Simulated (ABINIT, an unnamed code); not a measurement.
# SrClF (P4/nmm): G0W0 on several meshes in ABINIT, part 2 of 2

Aim: the GW shift of SrClF (P4/nmm) against the k mesh.

ABINIT 10.8.3; LDA and many-body steps on it, plane waves. Known limits of the many-body steps: not at the basis limit; no spin-orbit coupling; coarse k mesh.

So far. Step 4 (4×4×2): The gap on the mesh goes from 5.61 eV to 8.75 eV, a correction of +3.14 eV. Step 5 (Empty states on the mesh, 2×2×1 mesh, 145 bands): On this mesh the gap is 5.614 eV.

## (6) Screening, 2×2×1 mesh, 133 bands, screening to 141.5 eV

This step: RPA screening on LDA, plane waves, norm-conserving pseudopotentials.

Contents of run.abi:

```
acell 3*1.0 Angstrom
rprim 
  4.125900000000 0.000000000000 0.000000000000
  0.000000000000 4.125900000000 0.000000000000
  0.000000000000 0.000000000000 6.957900000000
ntypat 3
znucl 38 17 9
natom 6
typat 1 1 2 2 3 3
xred 
  0.500000000000 0.000000000000 0.201500000000
  0.000000000000 0.500000000000 0.798500000000
  0.500000000000 0.000000000000 0.642900000000
  0.000000000000 0.500000000000 0.357100000000
  0.000000000000 0.000000000000 0.000000000000
  0.500000000000 0.500000000000 0.000000000000
pp_dirpath "pseudos"
pseudos "Sr.upf, Cl.upf, F.upf"
ecut 36
ngkpt 2 2 1
nshiftk 1
shiftk 0 0 0
kptopt 1
chksymbreak 0
istwfk *1
occopt 1
irdwfk 1
optdriver 3
nband 133
ecuteps 5.2
inclvkb 2
awtr 1
symchi 1
indata_prefix "in"
outdata_prefix "out"
tmpdata_prefix "tmp"
```

Launch:

```bash
$ OMP_NUM_THREADS=1 mpirun -n 4 abinit run.abi > log
```

Numbers of over 12 decimals in the logs are rounded to 6 here.

The program printed:

```text
.Version 10.8.3 of ABINIT. v10.8.2 released Aug 2026.

 Symmetries : space group P4/n m m (#129); Bravais tP (primitive tetrag.)
[... echo of the input left out ...]
== DATASET  1 ==================================================================
-   mpi_nproc: 4, omp_nthreads: 1 (-1 if OMP is not activated)

--- !DatasetInfo
iteration_state: {dtset: 1, }
dimensions: {natom: 6, nkpt: 3, mband: 133, nsppol: 1, nspinor: 1, nspden: 1, mpw: 8295, }
cutoff_energies: {ecut:  36.0, pawecutdg:  -1.0, }
electrons: {nelect:   4.80000000E+01, charge:   0.00000000E+00, occopt:   1.00000000E+00, tsmear:   1.00000000E-02, }

 SCREENING: Calculation of the susceptibility and dielectric matrices

 Based on a program developped by R.W. Godby, V. Olevano, G. Onida, and L. Reining.
 Incorporated in ABINIT by V. Olevano, G.-M. Rignanese, and M. Torrent.
.Using double precision arithmetic ; gwpc =  8

[... cell and pseudopotentials left out ...]
--------------------------------------------------------------------------------

 ==== K-mesh for the wavefunctions ====
 Number of points in the irreducible wedge :     3
[... list of points left out ...]
 Together with 16 symmetry operations and time-reversal symmetry
 yields     4 points in the full Brillouin Zone.

 ==== Q-mesh for the screening function ====
 Number of points in the irreducible wedge :     3
[... list of points left out ...]
 Together with 16 symmetry operations and time-reversal symmetry
 yields     4 points in the full Brillouin Zone.

 setmesh: FFT mesh size selected  =    30x   30x   50
          total number of points  =        45000

 vcoul_init : cutoff-mode = AUXILIARY_FUNCTION
 q-points for optical limit:   1
     1)      0.000010    0.000020    0.000030

- screening: taking advantage of time-reversal symmetry
- Maximum band index for partially occupied states nbvw = 24
- Remaining bands to be divided among processors   nbcw = 109
- Number of bands treated by each node ~27

 Number of electrons calculated from density =   48.0000; Expected =   48.0000
 average of density, n =  0.060052
 r_s =    1.5841
 omega_plasma =   23.6385 [eV]

 calculating chi0 at frequencies [eV] :
  1    0.000000E+00    0.000000E+00
  2    0.000000E+00    2.363851E+01

--------------------------------------------------------------------------------
  q-point number  1        q = ( 0.000000, 0.000000, 0.000000) [r.l.u.]
--------------------------------------------------------------------------------
[... chi0 elements left out ...]
 For q-point:  0.000010 0.000020 0.000030
  dielectric constant =   3.0960
  dielectric constant without local fields =   3.5242

  Average fulfillment of the sum rule on Im[epsilon] for q-point    1 :     60.69  [%]
[... wings left out ...]
  q-point number  2        q = ( 0.500000, 0.000000, 0.000000) [r.l.u.]
--------------------------------------------------------------------------------
[... chi0 elements left out ...]
  Average fulfillment of the sum rule on Im[epsilon] for q-point    2 :     64.33  [%]

 [... 1 further q-points ...]
```

This step gave:

```
ε∞ with local fields, on this mesh, along the program's q direction : 3.096
the same without local fields                                       : 3.524
plasma frequency                                                    : 23.64 eV
plane waves in the screening matrix                                 : 437
```

## (7) 2×2×1

This step: G0W0 on LDA, plane waves, norm-conserving pseudopotentials.

run.abi: that of step 6 with these lines changed.

```diff
@@ -27,8 +27,15 @@
 irdwfk 1
-optdriver 3
+optdriver 4
 nband 133
+gwcalctyp 0
+ecutsigx 36
+symsigma 1
+nkptgw 1
+kptgw 
+  0.0000000000 0.0000000000 0.0000000000
+bdgw 
+  23 26
 ecuteps 5.2
-inclvkb 2
-awtr 1
-symchi 1
+irdscr 1
+ppmodel 1
 indata_prefix "in"
```

The program printed:

```text
.Version 10.8.3 of ABINIT. v10.8.2 released Aug 2026.

 Symmetries : space group P4/n m m (#129); Bravais tP (primitive tetrag.)
[... echo of the input left out ...]
== DATASET  1 ==================================================================
-   mpi_nproc: 4, omp_nthreads: 1 (-1 if OMP is not activated)

--- !DatasetInfo
iteration_state: {dtset: 1, }
dimensions: {natom: 6, nkpt: 3, mband: 133, nsppol: 1, nspinor: 1, nspden: 1, mpw: 8295, }
cutoff_energies: {ecut:  36.0, pawecutdg:  -1.0, }
electrons: {nelect:   4.80000000E+01, charge:   0.00000000E+00, occopt:   1.00000000E+00, tsmear:   1.00000000E-02, }

 SIGMA: Calculation of the GW corrections

 Based on a program developped by R.W. Godby, V. Olevano, G. Onida, and L. Reining.
 Incorporated in ABINIT by V. Olevano, G.-M. Rignanese, and M. Torrent.
.Using double precision arithmetic ; gwpc =  8

[... cell and pseudopotentials left out ...]
--------------------------------------------------------------------------------

 ==== K-mesh for the wavefunctions ====
 Number of points in the irreducible wedge :     3
[... list of points left out ...]
 Together with 16 symmetry operations and time-reversal symmetry
 yields     4 points in the full Brillouin Zone.

 ==== Q-mesh for screening function ====
 Number of points in the irreducible wedge :     3
[... list of points left out ...]
 Together with 16 symmetry operations and time-reversal symmetry
 yields     4 points in the full Brillouin Zone.

 vcoul_init : cutoff-mode = AUXILIARY_FUNCTION
 q-points for optical limit:   1
     1)      0.000010    0.000020    0.000030
 setmesh: FFT mesh size selected  =    48x   48x   75
          total number of points  =       172800

 Number of electrons calculated from density =   48.0000; Expected =   48.0000
[...]
number of k-points in IBZ                           3
 number of q-points in IBZ                           3
 number of symmetry operations                      16
 number of k-points in BZ                            4
 number of q-points in BZ                            4
 number of frequencies for dSigma/dE                 9
 frequency step for dSigma/dE [eV]                0.25
 number of omega for Sigma on real axis              0
 max omega for Sigma on real axis  [eV]           0.00
 zcut for avoiding poles [eV]                     0.10

 EPSILON^-1 parameters (SCR file):
 dimension of the eps^-1 matrix on file            437
 dimension of the eps^-1 matrix used               437
 number of plane-waves for wavefunctions          8295
 number of bands                                   133
 number of q-points in IBZ                           3
 number of frequencies                               2
 number of real frequencies                          1
 number of imag frequencies                          1

 matrix elements of self-energy operator (all in [eV])

 Perturbative Calculation

--- !SelfEnergy_ee
iteration_state: {dtset: 1, }
kpoint     : [   0.000,    0.000,    0.000, ]
spin       : 1
KS_gap     :    5.614
QP_gap     :    8.654
Delta_QP_KS:    3.040
data: !SigmaeeData |
     Band     E0 <VxcDFT>   SigX SigC(E0)      Z dSigC/dE  Sig(E)    E-E0       E
       23   2.589 -14.709 -19.207   2.715   0.814  -0.229 -16.160  -1.452   1.137
       24   2.589 -14.709 -19.207   2.715   0.814  -0.229 -16.160  -1.452   1.137
       25   8.203  -9.619  -4.487  -3.286   0.861  -0.162  -8.030   1.589   9.791
       26   8.355 -10.042  -4.824  -3.529   0.855  -0.169  -8.597   1.445   9.800

== END DATASET(S) ==============================================================
================================================================================

 -outvars: echo values of variables after computation  --------
           etotal      0.0000000000E+00
            nband         133
             nkpt           3
          spgroup         129
 [... the other variables as echoed above ...]

 Calculation completed.
```

Hardware: 4 MPI ranks.

This step gave:

- G0W0 gap on the points computed: 8.654 eV
- starting gap on the mesh: 5.614 eV
- k of the valence top: 0, 0, 0
- k of the conduction bottom: 0, 0, 0
- Z at the valence top: 0.814
- Z at the conduction bottom: 0.861
- least direct G0W0 gap on the computed points: 8.654 eV

Against G0W0 in ABINIT (4×4×2 mesh, 133 bands, screening to 141.5 eV, Godby-Needs plasmon pole), the gap moves by −0.099 eV.

## (8) The runs together

```csv
run,mesh,bands,screening cutoff (eV),DFT gap (eV),gap on the mesh (eV),direct (eV),ε∞ used
4×4×2,4×4×2,133,141.5,5.614,8.753,8.753,2.85
2×2×1,2×2×1,133,141.5,5.614,8.654,8.654,3.10
```

## (9) What came out

```
4×4×2        : 8.753 eV
2×2×1        : 8.654 eV
known limits : not at the basis limit; no spin-orbit coupling; coarse k mesh
```

2×2×1: −0.099 eV against 4×4×2. Bands and cutoff are finite, so the gap is not at the basis limit. The miss can reach some tenths of an eV and take either sign; the mesh is an error of its own. In the G0W0 runs levels were corrected at 1 k point alone, so a gap called «on the mesh» is the least over those, and an edge elsewhere would be missed. The 4×4×2 mesh is coarse for this cell, which bears on the long-range parts of exchange and screening. The many-body steps are scalar-relativistic: spin-orbit coupling is not in them.

[Paths, hosts, dates, memory and timing lines, banners, echoed tables and standing remarks are left out of the program output.]

[Logs are printed without paths, hosts, clocks, repeated set-up lines and the standing remarks that a program may print on its own settings, such as how far it seeks lower states.]

[Runs of the session that timed out or met a known fault of the program may be left out.]

[Hosts, paths, dates, database ids (printed as entryN), source tags and the programs' standing remarks are cut or masked in the printed files.]

[G0W0 gaps are taken among the corrected bands and points alone; a level outside them can change the order at an edge.]

[Where the unnamed code stands beside ABINIT at settings called matched, ABINIT's density can come from a denser mesh and the files from another edition; pairs whose starting gaps differed by over 0.03 eV were left out, so agreement reads better than it is.]
